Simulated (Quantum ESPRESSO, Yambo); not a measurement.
# Quasiparticle gap of ZrS2 (P-3m1) in Yambo, part 3 of 3

Wanted: ground state, empty states, screening and self-energy for ZrS2 (P-3m1).

Quantum ESPRESSO 7.5 and Yambo 5.3.0; PBE and many-body steps on it, plane waves. Known limits of the many-body steps: not at the basis limit; no spin-orbit coupling.

So far. Step 3 (Bands along the symmetry lines): The gap is 1.023 eV, −0.046 eV from the run before at this level. Step 4 (Empty states on the mesh, 6×6×4 mesh, 98 bands): On this mesh the gap is 1.069 eV.

## (6) Screening and self-energy, 6×6×4 mesh, 98 bands, screening to 108.8 eV

Now the one-shot GW correction: screening in the RPA, then the self-energy of the levels asked for.

This step: G0W0 on PBE, plane waves, norm-conserving pseudopotentials.

gw1.in reads:

```
HF_and_locXC
gw0
dyson
ppa
em1d
rim_cut
RandQpts= 1000000
RandGvec= 1 RL
EXXRLvcs= 58 Ry
VXCRLvcs= 232 Ry
Chimod= "HARTREE"
% BndsRnXp
 1 | 98 |
%
NGsBlkXp= 8 Ry
% LongDrXp
 1 | 1 | 1 |
%
% GbndRnge
 1 | 98 |
%
DysSolver= "n"
ExtendOut
PPAPntXp= 27.21138 eV
% QPkrange
 1 | 1 | 11 | 14 |
 12 | 12 | 11 | 14 |
%
```

Launch:

```sh
OMP_NUM_THREADS=1 mpirun -n 4 yambo -F gw1.in -J gw1 -C gw1 > gw1.log
```

Log:

```text
 Yambo, version 5.3.0

 [02] CORE Variables Setup
 =========================

  [... cell, symmetries and grids as in the set-up ...]

  [02.05] Energies & Occupations
  ==============================

  [X] === General ===
  [X] Electronic Temperature                        :  0.000000  0.000000 [eV K]
  [X] Bosonic    Temperature                        :  0.000000  0.000000 [eV K]
  [X] Finite Temperature mode                       : no
  [X] El. density                                   :  0.33666E+24 [cm-3]
  [X] Fermi Level                                   :  6.440968 [eV]

  [X] === Gaps and Widths ===
  [X] Conduction Band Min                           :  1.069428 [eV]
  [X] Valence Band Max                              :  0.000000 [eV]
  [X] Filled Bands                                  :  12
  [X] Empty Bands                                   :   13   98
  [X] Direct Gap                                    :  1.627830 [eV]
  [X] Direct Gap localized at k                     :  1
  [X] Indirect Gap                                  :  1.069428 [eV]
  [X] Indirect Gap between kpts                     :   1  12
  [X] Last valence band width                       :  1.702108 [eV]
  [X] 1st conduction band width                     :  1.263477 [eV]

 [03] Transferred momenta grid and indexing
 ==========================================

 IBZ Q-points                                      :  24
 BZ  Q-points                                      :  144

 K/Q-points units:
 rlu = crystal or reduced units; cc = cartesian coordinates; iku = interal k-units

 Q [ 1]         [rlu]:  0.000000  0.000000  0.000000
 Q [ 2]         [rlu]:  0.000000  0.000000  0.250000
 Q [ 3]         [rlu]:  0.000000  0.000000 -0.500000
 Q [ 4]         [rlu]: -0.94945E-18  0.16667       0.0000
 Q [ 5]         [rlu]: -0.94945E-18  0.16667      0.25000
 Q [ 6]         [rlu]: -0.94945E-18  0.16667     -0.50000
 Q [ 7]         [rlu]: -0.18989E-17  0.33333       0.0000
 Q [ 8]         [rlu]: -0.18989E-17  0.33333      0.25000
 Q [ 9]         [rlu]: -0.18989E-17  0.33333     -0.50000
 Q [10]         [rlu]:  0.28483E-17 -0.50000       0.0000
     [... 12 further rows ...]
 Q [23]         [rlu]: -0.18989E-17  0.33333     -0.25000
 Q [24]         [rlu]: -0.166667  0.500000 -0.250000

 [04] Coloumb potential Random Integration (RIM)
 ===============================================

  [04.01] RIM initialization
  ==========================

  * Diagonal components only detected *

  8 x (sBL volume)        :  0.028645 [a.u.]
  sBZ random points       :  1000000
  Points outside the sBZ  :   7980387
  RL volume               :  0.515608 [a.u.]
  Integrated volume       :  0.516875 [a.u.]

  [04.02] RIM integrals
  =====================

  Gamma point sphere radius             :  0.055501 [a.u.]
  Points outside the sphere             :   800066
  [Int_sBZ(q=0) 1/q^2]*(Vol_sBZ)^(-1/3) =:  7.696735
                                 should be <:  7.795600

  Summary of Coulomb integrals for non-metallic bands |Q|[au] RIM/Bare

  Q [1] 0.100000E-4 0.987318 * Q [2] 0.137596 0.989928
  Q [4] 0.173344 1.086767 * Q [5] 0.221317 1.046913
  Q [22] 0.221317 1.047704 * Q [3] 0.275193 1.007135
  Q [13] 0.300241 1.031243 * Q [6] 0.325237 1.014072
  Q [14] 0.330269 1.023796 * Q [7] 0.346689 1.023817
  Q [23] 0.372996 1.019603 * Q [8] 0.372996 1.019297
  Q [15] 0.407279 1.013266 * Q [9] 0.442633 1.012208
  Q [16] 0.458626 1.014626 * Q [24] 0.478822 1.013115
  Q [17] 0.478822 1.012910 * Q [10] 0.520033 1.012294
  Q [18] 0.534854 1.009849 * Q [11] 0.537929 1.011170
  Q [12] 0.588359 1.009100 * Q [19] 0.600483 1.009522
  Q [20] 0.616046 1.008866 * Q [21] 0.660538 1.007649

 [05] Dipoles
 ============

  [05.01] Setup: observables and procedures
  =========================================

  [WARNING] [x,Vnl] slows the Dipoles computation. To neglect it rename the ns.kb_pp file

 [06] Dynamic Dielectric Matrix (PPA)
 ====================================

 [WR./gw1//ndb.pp]---------------------------------------------------------------
  Brillouin Zone Q/K grids (IBZ/BZ)                :   24  144   24  144
  RL vectors                                       :   4559 [WF]
  Coulomb cutoff potential                         : none
  Electronic Temperature                           :  0.000000 [K]
  Bosonic    Temperature                           :  0.000000 [K]
  PPA    diel. fun.  energies                      : Perdew, Burke & Ernzerhof(X)+Perdew, Burke & Ernzerhof(C)
  wavefunctions                                    : Perdew, Burke & Ernzerhof(X)+Perdew, Burke & Ernzerhof(C)
  Global Gauge                                     : length
  X matrix size                                    :  197
  X band range                                     :    1   98
  X e/h energy range                               : -1.000000 -1.000000 [eV]
  X Time ordering                                  : R
  X Hxc Kernel                                     : HARTREE
  X Drude frequency                                :  0.000000  0.000000
  X poles                                          :  100.0000 [o/o]
  RL vectors in the sum                            :   4559
  [r,Vnl] included                                 : yes
  Field direction                                  :  0.577350E-5  0.577350E-5  0.577350E-5
  BZ energy Double Grid                            : no
  BZ energy DbGd points                            : 0
  BZ Q point size factor                           : -1.000000
  X Optical Averaged directions                    : none

 [07] Local Exchange-Correlation + Non-Local Fock
 ================================================

 [VXC] Plane waves :  28651
 [EXS] Plane waves :   3657

 QP @ state[ 1 ] K range:  1  1
 QP @ state[ 1 ] b range:  11  14
 QP @ state[ 2 ] K range:  12  12
 QP @ state[ 2 ] b range:  11  14

 [xc] Functional : Perdew, Burke & Ernzerhof(X)+Perdew, Burke & Ernzerhof(C)
 [xc] LIBXC used to calculate xc functional
  PP Number of Atomic Species                      :  2
  NLCC RL compoments                               :  28651
  PP Number of Atomic Species                      :  2
  NLCC RL compoments                               :  28651

 [xc] E_xc :  -10.44509 [Ha]
      E_xc :  -20.89019 [Ry]

  Local XC kind (lXC) : Perdew, Burke & Ernzerhof(X)+Perdew, Burke & Ernzerhof(C)
  Non-Local XC kind (nlXC) : Hartree-Fock

  Corrections @ K [1] :  [eV]
 <11|nlXC|11> = -15.89456 -0.17884E-17 <11|lXC|11> = -13.58302  0.000000
 <12|nlXC|12> = -15.71203 -0.98782E-17 <12|lXC|12> = -13.26534  0.75527E-15
 <13|nlXC|13> = -8.614240 -0.17186E-17 <13|lXC|13> = -14.00739  0.000000
 <14|nlXC|14> = -8.614481  0.82019E-18 <14|lXC|14> = -14.00739  0.000000

  Corrections @ K [12] :  [eV]
 <11|nlXC|11> = -16.12297 -0.52621E-17 <11|lXC|11> = -13.27497  0.000000
 <12|nlXC|12> = -15.89191 -0.33458E-17 <12|lXC|12> = -13.09701  0.000000
 <13|nlXC|13> = -8.304711 -0.98076E-18 <13|lXC|13> = -12.90075  0.000000
 <14|nlXC|14> = -8.705117 -0.84903E-18 <14|lXC|14> = -15.29715  0.000000

 [08] Dyson equation: Newton solver
 ==================================

  [08.01] G0W0 (W PPA)
  ====================

  [  GW  ] Bands range     :    1   98
  [GW/PPA] G damping       :  0.100000 [eV]

  QP @ state[ 1 ] K range:  1  1
  QP @ state[ 1 ] b range:  11  14
  QP @ state[ 2 ] K range:  12  12
  QP @ state[ 2 ] b range:  11  14

   Sc/G bands                                       :    1   98
   Sc/G damping                                     :  0.100000 ev
   Sc bands terminator                              : no
   Sx RL components                                 :   3657

   QP @ state[ 1 ] K range                          :  1  1
   QP @ state[ 1 ] b range                          :  11  14
   QP @ state[ 2 ] K range                          :  12  12
   QP @ state[ 2 ] b range                          :  11  14
   GF energies kind                                 : Perdew, Burke & Ernzerhof(X)+Perdew, Burke & Ernzerhof(C)
   GF WF`s kind                                     : Perdew, Burke & Ernzerhof(X)+Perdew, Burke & Ernzerhof(C)
   Xs energies kind                                 : Perdew, Burke & Ernzerhof(X)+Perdew, Burke & Ernzerhof(C)
   Xs WF`s kind                                     : Perdew, Burke & Ernzerhof(X)+Perdew, Burke & Ernzerhof(C)

 [11] Game Over & Game summary
```

Numbers from this step:

```
G0W0 gap on the points computed              : 2.116 eV
starting gap on the mesh                     : 1.069 eV
k of the valence top                         : 0, 0, 0
k of the conduction bottom                   : 0, -0.5, -0.5
least direct G0W0 gap on the computed points : 2.878 eV
Z at the valence top                         : 0.7742
Z at the conduction bottom                   : 0.7903
```

The gap on the mesh goes from 1.07 eV to 2.12 eV, a correction of +1.05 eV.

Limits: finite bands, cutoff and mesh; no spin-orbit coupling. v1 is the top filled band, c1 the lowest empty one. The levels before and after the correction (eV, zero at the valence-band top of each column):

|  | conduction bottom | valence top |
| --- | --- | --- |
| Kohn-Sham | 1.07 | 0.00 |
| G0W0 | 2.12 | 0.00 |

|  | level | energy (eV) |
| --- | --- | --- |
| Kohn-Sham | Γ v2 | -0.042 |
| Kohn-Sham | Γ v1 | 0.000 |
| Kohn-Sham | Γ c1-c2 | 1.628 |
| Kohn-Sham | (0 -0.5 -0.5) v2 | -0.928 |
| Kohn-Sham | (0 -0.5 -0.5) v1 | -0.748 |
| Kohn-Sham | (0 -0.5 -0.5) c1 | 1.069 |
| Kohn-Sham | (0 -0.5 -0.5) c2 | 3.272 |
| G0W0 | Γ v2 | -0.017 |
| G0W0 | Γ v1 | 0.000 |
| G0W0 | Γ c1-c2 | 2.879 |
| G0W0 | (0 -0.5 -0.5) v2 | -0.990 |
| G0W0 | (0 -0.5 -0.5) v1 | -0.801 |
| G0W0 | (0 -0.5 -0.5) c1 | 2.116 |
| G0W0 | (0 -0.5 -0.5) c2 | 4.724 |

## (7) Where the time went

Times are wall times on the hardware named with each run, good to a factor of about two.

| step | time | memory (GiB) |
| --- | --- | --- |
| ground state | 6.2 s | 0.29 |
| bands along the symmetry lines | 5.4 s | 0.26 |
| empty states on the mesh | 11 s | 0.36 |

## (8) Outcome

| Property | Result |
| --- | --- |
| PBE gap | 1.02 eV, indirect |
| G0W0 gap on the mesh | 2.12 eV |
| G0W0 gap over the zone (rigid shift) | 2.07 eV |
| GW settings | 6×6×4 mesh, 98 bands, screening to 108.8 eV, Godby-Needs plasmon pole |
| known limits | not at the basis limit; no spin-orbit coupling |

What this shows: G0W0 moves the gap on the mesh from 1.07 eV to 2.12 eV (+1.05 eV), with Z of 0.77 and 0.79 at the edges. The mesh misses the band edges by 0.05 eV in all; a rigid shift gives 2.07 eV for the zone. Only 2 of the mesh's irreducible points were corrected, so a valley elsewhere could overtake. The dearest step here is «screening and self-energy». Against experiment, by G0W0@PBE: the gap of 2.07 eV lies +0.39 eV from the measured 1.68 eV (indirect, quoted 2022). The calculation has static nuclei and no excitons; a measured gap holds zero-point and thermal motion, which mostly lowers it. Bands and cutoff are finite, so the gap is not at the basis limit. The miss can reach some tenths of an eV and take either sign; the mesh is an error of its own. In the G0W0 run levels were corrected at 2 k points alone, so a gap called «on the mesh» is the least over those, and an edge elsewhere would be missed. The many-body steps are scalar-relativistic: spin-orbit coupling is not in them.

[Paths, hosts, dates, memory and timing lines, banners, echoed tables and standing remarks are left out of the program output.]

[Logs are printed without paths, hosts, clocks, repeated set-up lines and the standing remarks that a program may print on its own settings, such as how far it seeks lower states.]

[Runs of the session that timed out or met a known fault of the program may be left out.]

[Hosts, paths, dates, database ids (printed as entryN), source tags and the programs' standing remarks are cut or masked in the printed files.]
